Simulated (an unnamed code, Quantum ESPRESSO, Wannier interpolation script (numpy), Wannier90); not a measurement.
# SrHg in the unnamed code and in Quantum ESPRESSO with Wannier90, part 2 of 2

The same cell of SrHg goes through two programs. Which numbers are robust?

unnamed code, and Quantum ESPRESSO with Wannier90; PBE, plane waves, spinors with spin–orbit coupling; Wannier interpolation.

So far. Step 4 (Sums over the zone): On the meshes from coarse to fine the spin Hall component z:xy at 100 K reads -54, -55 and -54 (hbar/e) S/cm. The last step changes it by under 1 %, so at the Fermi energy the sum has settled for this model. Step 5 (The state with spin–orbit coupling, Quantum ESPRESSO): The run, held to time reversal, converged; its Fermi energy lies at 10.61 eV on this program's zero.

## Step 9: Berry-phase sums

Level of this step: Wannier interpolation of PBE plane-wave DFT on spinors with spin-orbit coupling, PseudoDojo norm-conserving fully relativistic potentials; rigid bands, intrinsic parts (Wannier interpolation script (numpy)).

The same sums are made on Wannier90's model.

A script takes Wannier90's subspace and gauge as they are, with no iterations of its own, and reads the exact spin matrices. Pairs of states closer than 0.02 eV are damped in the spin and orbital sums (the key broadening serves the optics alone). Meshes are rounded to multiples of the Wannier mesh, and the results are averaged over the point group, which imposes its zeros and equalities. 

berry.in reads:

```
seed = w
model = wannier90
reduce_mesh = true
fermi_energy = 10.61161
temperature = 100
threads = 2
electrons = 14
meshes = 24 24 24  52 52 52  80 80 80
outer_window = 2.19 37.18
frozen_window = 2.19 13.61
broadening = 0.2
```

Command:

```console
$ python berry.py berry.in
```

Log:

```text
Wannier interpolation of Berry-phase quantities

 bands 74, functions 36, k-points 64 (4 4 4), neighbours 6
 states in the outer window: 64 to 72; frozen: 16 to 20
 subspace: Omega_I = 42.2755 A^2 [...]; least singular value of the projections 1.67e-02; [...]; share on the trial orbitals 0.9291
 total spread 51.6488 A^2
   n      centre (A)                     spread (A^2)
   1    3.0509    1.9774    1.9775     1.8095
   2    0.9042    1.9775    1.9775     1.8107
   3    1.9775    1.9775    0.9041     1.8095
   4    1.9774    1.9775    0.9041     1.8103
   5    0.9042    1.9776    1.9775     1.8104
   6    3.0509    1.9775    1.9775     1.8093
[...]
sums are averaged over 96 operations of the point group (48 with time reversal)
 Fermi level of the model for 14 electrons at 100 K: 10.6039 eV (-8 meV from the typed one)
 model ready after 5 s

 anomalous Hall conductivity at the Fermi level (S/cm)
   mesh            T = 0: yz          zx          xy    |  T: yz          zx          xy       seconds   points summed
   24   24   24          0.0         0.0         0.0  |         0.0         0.0         0.0      17.0     13824
   52   52   52          0.0         0.0         0.0  |         0.0         0.0         0.0       6.7      5376
   80   80   80          0.0         0.0         0.0  |         0.0         0.0         0.0      22.3     18304
 mesh 24 24 24: spin Hall z:xy x:yz y:zx     -57.4     -57.4     -57.4; orbital     971.7     971.7     971.7; Nernst   0.000   0.000   0.000
 mesh 52 52 52: spin Hall z:xy x:yz y:zx     -58.7     -58.7     -58.7; orbital     967.9     967.9     967.9; Nernst   0.000   0.000   0.000
 mesh 80 80 80: spin Hall z:xy x:yz y:zx     -57.7     -57.7     -57.7; orbital     970.1     970.1     970.1; Nernst   0.000   0.000   0.000
 largest part removed by the averaging on the shifted mesh 24 24 24 (noise of model and mesh): ahc 2, shc 6, ohc 4

 at the Fermi level, T = 100 K: states below 14.000, density of states 1.177 /eV a cell
[...]
plasma energies xx yy zz (eV):    4.455    4.455    4.455
[...]
spin Hall conductivity ((hbar/e) S/cm); rows current, columns field
   x         0.0        0.0        0.0
             0.0        0.0      -57.7
             0.0       57.7        0.0
   y         0.0        0.0       57.7
             0.0        0.0        0.0
           -57.7        0.0        0.0
   z         0.0      -57.7        0.0
            57.7        0.0        0.0
             0.0        0.0        0.0
 orbital (atom-centred) Hall conductivity ((hbar/e) S/cm); rows current, columns field
   x         0.0        0.0        0.0
             0.0        0.0      970.1
             0.0     -970.1        0.0
   y         0.0        0.0     -970.1
             0.0        0.0        0.0
           970.1        0.0        0.0
   z         0.0      970.1        0.0
          -970.1        0.0        0.0
             0.0        0.0        0.0
[...]
done after 51 s
```

Run time: 51 s. Hardware: 2 threads of Arm Neoverse V2, shared host; peak memory 0.35 GiB; 1.7 min of CPU time.

The model follows the run's bands within 1.5 eV of the Fermi energy to 24 meV r.m.s. and 65 meV at worst, inside the 50 and 400 meV that were set as limits.

On the meshes from coarse to fine the spin Hall component z:xy at 100 K reads -57, -59 and -58 (hbar/e) S/cm. The last step changes it by about 2 %, so at the Fermi energy the sum has settled for this model.

## Step 10: The two chains compared

Potentials: PAW in the unnamed code, norm-conserving in Quantum ESPRESSO. Cutoffs 420 and 789.1 eV, self-consistent meshes 5×5×5 and 5×5×5, smearing 0.05 and 0.05 eV.

```
                                              quantity  unnamed  Quantum ESPRESSO
                spin Hall conductivity ((hbar/e) S/cm)      -54               -58
miss along the path near the Fermi energy, r.m.s. (eV)  0.01804            0.0235
```

The runs together, line z:xy. Table of spin Hall conductivity, z:xy by shift of the Fermi energy, zero at the neutral filling; values in (hbar/e) S/cm:

| shift of the Fermi energy (eV) | unnamed code | Quantum ESPRESSO |
| --- | --- | --- |
| -1.50 | 2.2 | 1.7 |
| -1.40 | 3.1 | 2.7 |
| -1.35 | 4.1 | 3.4 |
| -1.25 | 14.1 | 12 |
| -1.20 | 23.5 | 20.6 |
| -1.10 | 47.8 | 44.1 |
| -1.00 | 70.9 | 67.6 |
| -0.95 | 80 | 77 |
| -0.85 | 92.8 | 90.9 |
| -0.75 | 90.1 | 91.7 |
| -0.70 | 75.7 | 82.4 |
| -0.60 | -34.8 | -23.2 |
| -0.55 | -83.2 | -72.5 |
| -0.45 | -142 | -134 |
| -0.35 | -165 | -164 |
| -0.30 | -159 | -162 |
| -0.20 | -136 | -140 |
| -0.10 | -103 | -108 |
| -0.05 | -81.3 | -85.6 |
| 0.00 | -54.5 | -57.7 |
| 0.05 | -20.1 | -23.6 |
| 0.10 | 27.9 | 20 |
| 0.20 | 126 | 127 |
| 0.30 | 157 | 163 |
| 0.35 | 165 | 174 |
| 0.45 | 177 | 190 |
| 0.55 | 180 | 197 |
| 0.60 | 180 | 201 |
| 0.70 | 175 | 200 |
| 0.75 | 168 | 196 |
| 0.85 | 152 | 184 |
| 0.95 | 123 | 154 |
| 1.00 | 102 | 132 |
| 1.10 | 51.5 | 70.3 |
| 1.20 | 30.7 | 26.3 |
| 1.25 | 22.6 | 8.7 |
| 1.35 | 2.6 | -22.2 |
| 1.40 | -12.1 | -30.4 |
| 1.50 | -23.2 | -22 |

## Step 11: A check by hand

The volume an atom is 30.93 Å³, and its cube root, d = 3.14 Å, serves as a length scale. One conductance quantum over that length gives (e²/h)/d = 3.874×10⁻⁵ S / 3.14×10⁻⁸ cm = 1234 S/cm. The computed -58 (ħ/e) × S/cm is -0.05 of that. For a sample with a resistivity of 50 μΩ cm (σ = 2×10⁴ S/cm, a value assumed for the example) the spin Hall angle, θ = (2e/ħ) σ_s/σ, would be 2 × -58/20000 = -0.58 %; authors who leave out the factor 2 quote half of that.

## Step 12: Results

| Quantity | Value |
| --- | --- |
| spin Hall conductivity, the unnamed code | -54 (hbar/e) S/cm |
| spin Hall conductivity, Quantum ESPRESSO | -58 (hbar/e) S/cm |

**Reading.** The spin Hall conductivities, -54 and -58, differ by 6.9 % of the larger. Over the scan the two curves (z:xy) lie furthest apart at a shift of 0.85 eV (152 against 184), which is 16 % of the larger curve's peak. Both models are summed by one script on like meshes, so this tests the states and the Wannier functions, not the sum. The spin operators differ too: projected for the unnamed code, exact for Quantum ESPRESSO. postw90, at 0 K, on coarse meshes and at the typed Fermi energy, gives a spin Hall component z:xy of -10.5 on 12×12×12; sums at 0 K on such meshes scatter, so these are rough checks. The orbital Hall values in the logs, 989 and 970, rest on different operators (the key l_leaves_out is set in one alone) and can't be compared. Only the intrinsic part is computed; wherever there are carriers, scattering adds side-jump and skew parts of either sign.

[Logs and program files are shortened in this print: banners, set-up blocks, solver, clock and traceback lines can be left out without a mark of their own.]

[Logs are printed without paths, hosts, clocks, repeated set-up lines and the standing remarks that a program may print on its own settings, such as how far it seeks lower states.]

[Hosts, paths, dates, database ids (printed as entryN), source tags and the programs' standing remarks are cut or masked in the printed files.]

[Where a cell is said to come from a database of computed structures, the database is the Materials Project.]

[Lattice constants of own cells that a recipe calls measured were typed without a cited source.]

[This study's Quantum ESPRESSO runs used version 7.5.]
